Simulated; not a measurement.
# LiGa with a Ga vacancy: unfolded bands, part 2 of 3

Wanted: the spectral function A(k,E) of LiGa with a Ga vacancy along the parent's path.

DFT, PBEsol, plane-wave PAW, default files, scalar-relativistic.

So far. Step 2 (The host crystal): The run ends at a pressure of -0.78 GPa.

## Step 4: Effective bands

The supercell folds the bands of 4 small cells together. Projecting each state on the small cell's wave vectors undoes that and gives the initial-state part of what angle-resolved photoemission maps, without matrix elements.

File input.yaml:

```yaml
crystal:
  lattice:
    - [6.169, 0.0, 0.0]
    - [0.0, 6.169, 0.0]
    - [0.0, 0.0, 6.169]
  atoms:
    - { symbol: Ga, position: [0.25, 0.25, 0.75] }
    - { symbol: Ga, position: [0.25, 0.75, 0.25] }
    - { symbol: Ga, position: [0.75, 0.25, 0.25] }
    - { symbol: Ga, position: [0.5042977507, 0.5042977507, 0.5042977507] }
    - { symbol: Ga, position: [-0.0042977507, -0.0042977507, 0.5042977507] }
    - { symbol: Ga, position: [-0.0042977507, 0.5042977507, -0.0042977507] }
    - { symbol: Ga, position: [0.5042977507, -0.0042977507, -0.0042977507] }
    - { symbol: Li, position: [0.25, 0.25, 0.25] }
    - { symbol: Li, position: [0.75, 0.75, 0.25] }
    - { symbol: Li, position: [0.75, 0.25, 0.75] }
    - { symbol: Li, position: [0.25, 0.75, 0.75] }
    - { symbol: Li, position: [-0.0196495814, -0.0196495814, -0.0196495814] }
    - { symbol: Li, position: [0.5196495814, 0.5196495814, -0.0196495814] }
    - { symbol: Li, position: [0.5196495814, -0.0196495814, 0.5196495814] }
    - { symbol: Li, position: [-0.0196495814, 0.5196495814, 0.5196495814] }
kpoints:
  mp_grid: { grid: [6, 6, 6] }
scf:
  occupations: { method: fermi_dirac, width: 0.05 }
  n_extra_bands: 17
hamiltonian:
  xc: pbesol
  pseudopotentials: { kind: paw }
output:
  forces: true
  stress: true
  dos:
    projected: true
    de: 0.05
    e_range: [-30, 12]
    method: { smearing: { sigma: 0.1, scheme: gaussian } }
  eigenstates:
    kpoints:
      - [0.0, 0.0, 0.0]
      - [0.0, 0.1, 0.0]
      - [0.0, 0.2, 0.0]
      - [0.0, 0.3, 0.0]
      - [0.0, 0.4, 0.0]
      - [0.0, 0.5, 0.0]
      # [... 32 more points ...]
      - [0.25, 0.0, 0.0]
      - [0.125, 0.0, 0.0]
    e_range: [-9.0, 4.0]
    unfold: { supercell_matrix: [[-1, 1, 1], [1, -1, 1], [1, 1, -1]] }
  write_density: true
  write_potential: true
  elf: true
  volumetric_format: npy
```

Run with:

```console
$ dft run input.yaml --threads 2 --pin off --max-ram 6144MiB --backend cpu --events-out ev --progress --plain --runs-dir out
```

Numbers of over 12 decimals in the logs are rounded to 6 here.

Log:

```text
[...]
Crystal: 15 atoms, lattice volume = 234.771 Å³
Basis set: ecut = 420 eV, 4625 PW (Γ), exchange–correlation on 90×90×90 points (8 copies of the dense FFT grid, shifted against one another)
Bands: 75, of which v1, the nominal top of the filled ones, is band 58 counted from 1 (57 counted from 0)
Symmetry: 24 space group operations
[...]
k-points: 20 of 216 (time reversal used)
[...]
SCF iter   1: F=—  HF=-27830.807040 eV  |F-HF|=—  |Δ(HF+E_count)|=         —  Δρ=2.68e-3  dr2=1.15e-2  ethr=1.77e-3  ⟨swp⟩=6.3  Hψ=5881  notcnv=0  defer=35
[...]
SCF iter   9: F=-27830.794525 eV  HF=-27830.794525 eV  |F-HF|=1.82e-8  |Δ(HF+E_count)|=   8.13e-8  Δρ=3.73e-6  dr2=3.09e-8  ethr=8.70e-11  ⟨swp⟩=12.9  Hψ=10123  notcnv=0
SCF 1 converged in 9 iterations: F = -27830.794525 eV  dr2 = 3.09e-8
[...]
NSCF: frozen V_eff on 40 k-points
SCF converged after 9 iterations
Free energy (F): -27830.794525 eV
[...]
Internal energy: -27830.777756 eV  (E = F + TS)
E sigma→0 (E₀):  -27830.786141 eV
Entropy (-TS):   -0.016769 eV (-1.118 meV/atom)
Fermi energy:    6.660398 eV
[...]
--- Forces (eV/Å), atoms counted from 1 ---
  atom   1  Ga     0.00000000    -0.00000000     0.00000000
  atom   2  Ga     0.00000000    -0.00000000    -0.00000000
  atom   3  Ga     0.00000000     0.00000000     0.00000000
  atom   4  Ga    -0.01040314    -0.01040314    -0.01040314
  atom   5  Ga     0.01040314     0.01040314    -0.01040314
  atom   6  Ga     0.01040314    -0.01040314     0.01040314
  atom   7  Ga    -0.01040314     0.01040314     0.01040314
  atom   8  Li    -0.00000000     0.00000000     0.00000000
  atom   9  Li    -0.00000000    -0.00000000    -0.00000000
  atom  10  Li    -0.00000000    -0.00000000     0.00000000
  atom  11  Li    -0.00000000     0.00000000    -0.00000000
  atom  12  Li    -0.00595305    -0.00595305    -0.00595305
  atom  13  Li     0.00595305     0.00595305    -0.00595305
  atom  14  Li     0.00595305    -0.00595305     0.00595305
  atom  15  Li    -0.00595305     0.00595305     0.00595305
  max |Σ_I F_I| component: 1.70e-16 eV/Å
--- Stress (GPa, compression-positive) ---
       -1.436157      -0.000000       0.000000
        0.000000      -1.436157       0.000000
        0.000000       0.000000      -1.436157
  P = ⅓ Tr σ = -1.4362 GPa (-14.362 kbar)
--- Band table (eV; the first three rows and the last of 20) ---
  k-point 0: bands = [... 54 lower, 4.9821, 4.9821, 7.4027, 7.4027, 7.5322, 7.5322, 7.5322, 7.8825, ... 13 higher]
  k-point 1: bands = [... 54 lower, 4.9584, 4.9584, 7.2485, 7.3728, 7.3728, 7.5118, 7.7841, 7.7862, ... 13 higher]
  k-point 2: bands = [... 54 lower, 5.0901, 5.0901, 6.3925, 6.5866, 6.5866, 7.7108, 8.0268, 8.7058, ... 13 higher]
  k-point 19: bands = [... 54 lower, 6.5364, 6.5364, 7.3309, 7.3309, 7.3309, 7.7699, 7.7699, 7.7699, ... 13 higher]
```

Elapsed: 70 s, on 2 threads of Arm Neoverse V1, shared host; peak memory 0.84 GiB; 2.3 min of CPU time.

Numbers from this step:

* pressure: -1.436 GPa
* zero of energy: Fermi level
* share of occupied states in no projected shell: 0.0053 of the occupied states in the window
* DOS at the Fermi level: 1.762 states/eV/cell

A(k,E), total over k along the path and E. Zero: Fermi level.

Ten even steps from '0' (0.00 eV⁻¹) to '9' (2.78 eV⁻¹), each cell a mean:
```
542100000120024475845233234200
842310001200112248235512232410
742221002000123557410355320130
942343122112213479742343100032
461124664322132154576553000026
055001111000110231124322100001
006510000000101310200352110000
001410000012211200011113200000
001453221332013100021001310012
000134433111132000000000231133
000112343211221000011000133244
001123223322211000001100124642
000000110121011000000111001001
000000000000110000001000000000
000010000001200000000100011100
000002000012000000000133210000
000000201220000000000001011010
000000265331000000000000014666
000000222111100000000011112112
000002100111000000000000110000
000022000001200000000123200000
000110000000131000002310000000
```
Columns: k along the path (Å⁻¹) from 0 to 4.57 (not evenly spaced); rows upwards: E (eV) from -8.7 to 3.25.

Peaks of A(k,E) at the labelled points: for each region the eleven nearest the zero at most, each over 6 % of that point's highest, and the highest may be left out; weight and spread sum the levels within three half widths or 0.3 eV, so near peaks share levels. Peaks of the spectral function, the first 40 of 50 rows:

```csv
point,weight on,E (eV),A (1/eV),weight near the peak,rms spread of levels (eV)
Γ,total,0.88,1.337,0.901,0.176
Γ,total,1.66,6.463,3.39,0.151
Γ,total,2.64,5.362,2.452,0
X,total,-6.36,2.615,1.66,0.104
X,total,-3.32,0.724,0.287,0
X,total,-2.6,2.208,1,0
X,total,-1.68,2.11,0.958,0
X,total,0.82,2.8,1.7,0.139
X,total,2.64,0.42,0.183,0
U,total,-6.4,1.721,0.78,0
U,total,-5.56,1.408,0.63,0
U,total,-3.36,1.415,0.953,0.186
U,total,-3,1.006,1.093,0.272
U,total,-2.6,0.561,0.712,0.314
U,total,-2.28,0.636,0.359,0.159
U,total,-1.42,1.63,0.76,0.035
U,total,-0.4,0.18,0.046,0
U,total,1.02,1.714,0.811,0.056
U,total,1.88,0.243,0.095,0.127
U,total,3.04,1.233,0.562,0.01
K,total,-6.4,1.721,0.78,0
K,total,-5.56,1.408,0.63,0
K,total,-3.36,1.415,0.953,0.186
K,total,-3,1.006,1.093,0.272
K,total,-2.6,0.561,0.712,0.314
K,total,-2.28,0.636,0.359,0.159
K,total,-1.42,1.63,0.76,0.035
K,total,-0.4,0.18,0.046,0
K,total,1.02,1.714,0.811,0.056
K,total,1.88,0.243,0.095,0.127
K,total,3.04,1.233,0.562,0.01
L,total,-8.06,1.606,0.75,0
L,total,-6.74,0.575,0.25,0
L,total,-5.36,1.609,0.75,0
L,total,-3.6,0.557,0.25,0
L,total,-0.36,1.959,1.25,0.121
L,total,0.68,1.89,1.5,0.22
L,total,1.1,1.948,1.5,0.22
L,total,1.72,2.732,1.25,0.026
L,total,2.88,1.686,0.75,0
```

The DOS has structure finer than the step of the table below, so its rows give means over 1 eV, whole bins alone (the curve runs from -16.8 to 4.83 eV). Peaks (eV: height): total -14.7: 177; Ga 4p -2.7: 5.58, -2.1: 5.38, -1.6: 6.67, 1.6: 4.43; Ga 4s -8.0: 3.20, -6.6: 2.55, -4.8: 2.56, 1.6: 2.47; Li 2s 1.6: 1.29, 2.7: 1.14, 3.5: 1.09, 4.7: 1.56; Li 2p* 3.2: 2.12, 3.5: 2.29, 4.0: 2.27, 4.6: 3.31.

* holds the states left over by the projection beside any projected weight of its own. The DOS by E, zero at the Fermi level; means over each step; values in states/eV/cell:

```csv
E (eV),total,Ga 4p,Ga 4s,Li 2s,Li 2p*,Ga 3d
-16,0,0,0,0,0,0
-15,67.9,0.0910,0.0554,0.0308,0,67.7
-14,2.12,0.00278,6.6e-4,3.2e-4,0,2.12
-13,0,0,0,0,0,0
-12,0,0,0,0,0,0
-11,0,0,0,0,0,0
-10,0.0104,3.5e-4,0.00513,0.00487,1.8e-5,0
-9,1.63,0.187,0.894,0.541,0.00351,0.00388
-8,3.12,0.708,1.94,0.447,0.00887,0.0148
-7,2.37,0.755,1.40,0.190,0.00845,0.0106
-6,1.67,0.607,0.990,0.0616,0.00686,0.00736
-5,3.30,1.57,1.48,0.226,0.0119,0.0106
-4,0.989,0.562,0.357,0.0618,0.00526,0.00314
-3,4.62,3.50,0.571,0.478,0.0597,0.0109
-2,5.37,4.39,0.450,0.366,0.147,0.0152
-1,4.41,3.75,0.267,0.199,0.186,0.0130
0,3.13,2.42,0.299,0.176,0.218,0.00890
1,3.90,2.00,0.936,0.575,0.371,0.0145
2,6.03,2.80,1.29,0.803,1.11,0.0184
3,6.14,3.04,0.697,0.810,1.58,0.0149
4,4.99,2.02,0.347,0.807,1.80,0.00832
```

Simulated valence spectra by photon energy, shown to 13 eV, since a deeper line would dwarf them at some energies; the 100 % can be that line's tail at the edge; this run's widths, added to any smearing of the DOS itself: Gaussian 0.45 eV, Lorentzian 0.2 eV plus 0.03 an eV of depth. Table of intensity by binding energy, zero at the Fermi level; values in % of the maximum within 13 eV:

```
binding energy (eV)  21.2 eV  60 eV  1486.7 eV  5414.7 eV  9251.7 eV
               -1.0     2.32   1.49       2.21       2.37       1.81
               -0.5     5.05   1.76       3.28       4.30       3.42
                0.0     27.8   3.38       11.5       20.2       16.7
                0.5     56.5   5.22       21.1       37.3       30.4
                1.0     84.8   6.88       30.0       52.0       41.5
                1.5     99.4   7.82       34.7       60.1       47.8
                2.0     92.4   8.16       34.1       62.5       51.7
                2.5     94.8   8.73       35.3       66.0       55.3
                3.0     79.1   8.18       31.1       59.9       51.4
                3.5     39.8   6.14       20.3       41.6       37.4
                4.0     20.4   5.27       15.4       33.1       31.0
                4.5     26.9   7.19       24.1       58.2       56.2
                5.0     34.9   9.04       32.0       79.9       77.8
                5.5     25.6   8.47       27.6       68.3       66.8
                6.0     15.9   7.81       22.3       54.0       53.1
                6.5     24.3   10.7       34.0       87.7       87.1
                7.0     19.8   10.4       29.5       73.3       72.7
                7.5     20.0   11.6       32.1       79.8       79.3
                8.0     26.3   14.3       39.2       99.6       99.6
                8.5     22.7   14.0       31.8       75.0       74.6
                9.0     17.9   13.9       25.0       50.8       49.6
                9.5     8.06   13.5       18.1       24.2       21.9
               10.0     2.70   15.0       16.6       12.4       9.22
               10.5     1.41   18.3       19.1       10.6       6.45
               11.0    0.935   23.2       23.8       11.2       5.93
               11.5        -   30.8       31.2       13.5       6.40
               12.0        -   42.9       43.2       17.7       7.82
               12.5        -   64.1       64.2       25.5       10.7
```

Maxima picked by a test of local sharpness, so broad peaks and shoulders can be missing; peaks within 0.45 eV of a curve's cut are left out. Valence peaks, by row:

```csv
photon energy (eV),binding energy (eV),height (% of the maximum within 13 eV),main shell,its share (%)
21.2,8.05,26.55,Ga 4p,51.68
21.2,6.6,24.74,Ga 4p,73.44
21.2,4.95,35.03,Ga 4p,82.19
21.2,2.5,94.92,Ga 4p,86.36
21.2,1.55,100,Ga 4p,91.6
60,14.75,2343,Ga 3d,99.99
60,8.15,14.47,Ga 3d,55.53
60,6.6,10.89,Ga 3d,49.71
60,5.15,9.106,Ga 3d,43.45
1487,14.75,2338,Ga 3d,99.95
1487,8,39.3,Ga 4s,69.53
1487,6.55,34.46,Ga 4s,68.64
1487,5,32.06,Ga 4s,61.51
1487,2.55,35.36,Ga 4p,68.17
1487,1.6,35.09,Ga 4p,76.71
5415,14.75,896.1,Ga 3d,99.63
5415,8,100,Ga 4s,90.54
5415,6.55,88.87,Ga 4s,88.19
5415,5,79.99,Ga 4s,81.7
5415,2.6,66.33,Ga 4p,56.16
9252,14.75,353.6,Ga 3d,99.1
9252,8,100,Ga 4s,94.27
9252,6.55,88.35,Ga 4s,92.37
9252,5,77.88,Ga 4s,87.37
9252,2.6,55.75,Ga 4s,52.13
```

Shapes are the site's partial DOS without matrix elements, which overweights lines from ligand s bands. The intensity by emission energy less the core level's binding energy, zero at the Fermi level; read off at these points; values in % of the unpolarised maximum:

| emission energy less the core level's binding energy (eV) | Ga K-beta valence | Ga L3-N1 |
| --- | --- | --- |
| -16.50 | 1.38 | 1.20 |
| -16.00 | 1.63 | 1.52 |
| -15.50 | 1.96 | 2.16 |
| -15.00 | 2.29 | 3.09 |
| -14.50 | 2.43 | 3.17 |
| -14.00 | 2.40 | 2.64 |
| -13.50 | 2.39 | 2.53 |
| -13.00 | 2.51 | 2.76 |
| -12.50 | 2.74 | 3.24 |
| -12.00 | 3.09 | 3.98 |
| -11.50 | 3.58 | 5.12 |
| -11.00 | 4.28 | 6.96 |
| -10.50 | 5.28 | 10.3 |
| -10.00 | 6.80 | 17.3 |
| -9.50 | 9.09 | 33.2 |
| -9.00 | 12.3 | 58.2 |
| -8.50 | 16.1 | 83.4 |
| -8.00 | 19.8 | 99.6 |
| -7.50 | 22.8 | 93.5 |
| -7.00 | 25.5 | 88.7 |
| -6.50 | 28.3 | 88.2 |
| -6.00 | 31.4 | 74.0 |
| -5.50 | 36.0 | 74.5 |
| -5.00 | 40.8 | 76.1 |
| -4.50 | 44.9 | 60.5 |
| -4.00 | 51.8 | 42.3 |
| -3.50 | 64.9 | 37.9 |
| -3.00 | 81.2 | 37.9 |
| -2.50 | 93.9 | 35.9 |
| -2.00 | 99.6 | 31.3 |
| -1.88 | 100.0 | 29.9 |
| -1.50 | 97.9 | 25.4 |
| -1.00 | 87.3 | 21.3 |
| -0.50 | 69.5 | 17.7 |
| 0.00 | 49.5 | 11.9 |
| 0.50 | 32.5 | 6.05 |
| 1.00 | 21.5 | 3.65 |

Window up to 4.8 eV. Shell moments, by row:

```
element  shell  occupied states an atom  centre of occupied part (eV)  rms width of occupied part (eV)  centre up to the window's top (eV)  rms width up to the window's top (eV)
     Ga     4s                    1.223                        -6.064                            2.371                              -3.577                                  4.337
     Ga     4p                    2.472                        -2.937                            2.277                             -0.6489                                  3.329
     Ga     3d                    9.986                        -14.76                            0.418                              -14.75                                 0.6712
     Li     2s                   0.3368                        -5.349                            3.155                             -0.5959                                  4.671
     Li    2p*                  0.06591                        -1.799                            1.647                               2.872                                   1.83
```

Shapes are the site's partial DOS without matrix elements, which overweights lines from ligand s bands. Emission peaks, by row:

| line | energy (eV) | height (%) |
| --- | --- | --- |
| Ga K-beta valence | -1.85 | 100 |
| Ga L3-N1 | -7.95 | 100 |
| Ga L3-N1 | -6.7 | 89.96 |
| Ga L3-N1 | -5.15 | 77.16 |

Electrostatic potential energy in the ac plane at fractional y = 0.750, through the centre, with atoms of Ga and Li within 0.45 Å of it. With pseudopotentials it is smooth inside the atoms' cores, unlike the true potential.

Ten even steps from '0' (-18 eV) to '9' (11 eV), each cell a mean:
```
88888888889999998
98877788999999999
98742478999999999
98610068999999999
98600068999999999
98742478999999999
98887888999999999
88888888889999998
88888888889999998
88876788888888888
98631268888766788
87200027888400478
86200016887200278
87300037888401478
98632268888766788
88876788888888888
88988898889999998
```
Columns run along a (6.2 Å; values clipped at the 3rd and 97th percentile), rows up along c (6.2 Å). Atoms in or near the plane, at fractional coordinates: Ga at (0.25, 0.25), Li at (0.75, 0.25), Li at (0.25, 0.75).

ELF in the ac plane at fractional y = 0.750, through the centre, with atoms of Ga and Li within 0.45 Å of it. It is the smooth field of the valence electrons, not physical close to the nuclei.

Ten even steps from '0' (0.48 × 1e-1) to '9' (9.54 × 1e-1), each cell a mean:
```
55432345555322345
54200024544211234
43013102432100123
31069701321000012
31069701321000012
43002003432100123
54200024554211245
55432345555322345
55444445555433455
55433345554311245
44321234442000024
43200023430077103
43101013420299302
43200023430066103
44321234442000024
55433345554311345
55444445555433455
```
Columns run along a (6.2 Å), rows up along c (6.2 Å). Atoms in or near the plane, at fractional coordinates: Ga at (0.25, 0.25), Li at (0.75, 0.25), Li at (0.25, 0.75).

Valence density in the ac plane at fractional y = 0.750, through the centre, with atoms of Ga and Li within 0.45 Å of it. It is the smooth field of the valence electrons, not physical close to the nuclei.

Ten steps, logarithmic in the rise over the least value, from '0' (0 e/Å³) to '9' (36 e/Å³), each cell a mean:
```
00000000000000000
00000000000000000
00012100000000000
00046400000000000
00046400000000000
00012100000000000
00000000000000000
00000000000000000
00000000000000000
00011100000000000
00122210000000000
01257521000144100
01379721000266200
01257521000144100
00123210000000000
00011100000000000
00000000000000000
```
Columns run along a (6.2 Å), rows up along c (6.2 Å). Atoms in or near the plane, at fractional coordinates: Ga at (0.25, 0.25), Li at (0.75, 0.25), Li at (0.25, 0.75).

The spectra weight each projected shell by its atomic cross section (Dirac–Hartree–Slater) and angular factor, for unpolarised light with the analyser at 45° from the beam. Broadening, on top of any smearing of the DOS itself: a Gaussian of 0.45 eV and a Lorentzian of 0.2 eV plus 0.03 times the binding energy (full widths), Fermi edge at 77 K. Curves are cut 10 eV under the photon energy, above any shell that the free atom's threshold puts out of reach, or at the lower edge of the window: 11.2 eV at 21.2 eV, 16.8 eV at 60 eV, 16.8 eV at 1486.7 eV, 16.8 eV at 5414.7 eV and 16.8 eV at 9251.7 eV. A star in tables and legends marks shells that hold the states left over by the projection (0.5 % of the filled ones), a stand-in for orbitals that the files don't project on. Dipole terms alone, which is rough above 3 keV; no background, satellites or final-state effects.

(Part 2 of 3 ends here.)

[Logs are printed without paths, hosts, clocks, repeated set-up lines and the standing remarks that a program may print on its own settings, such as how far it seeks lower states.]

[Hosts, paths, dates, database ids (printed as entryN), source tags and the programs' standing remarks are cut or masked in the printed files.]

[Maps of the electrostatic potential energy from the program leave out the sawtooth potential of an applied field or a dipole correction, so their vacuum need not be flat; work functions include it.]
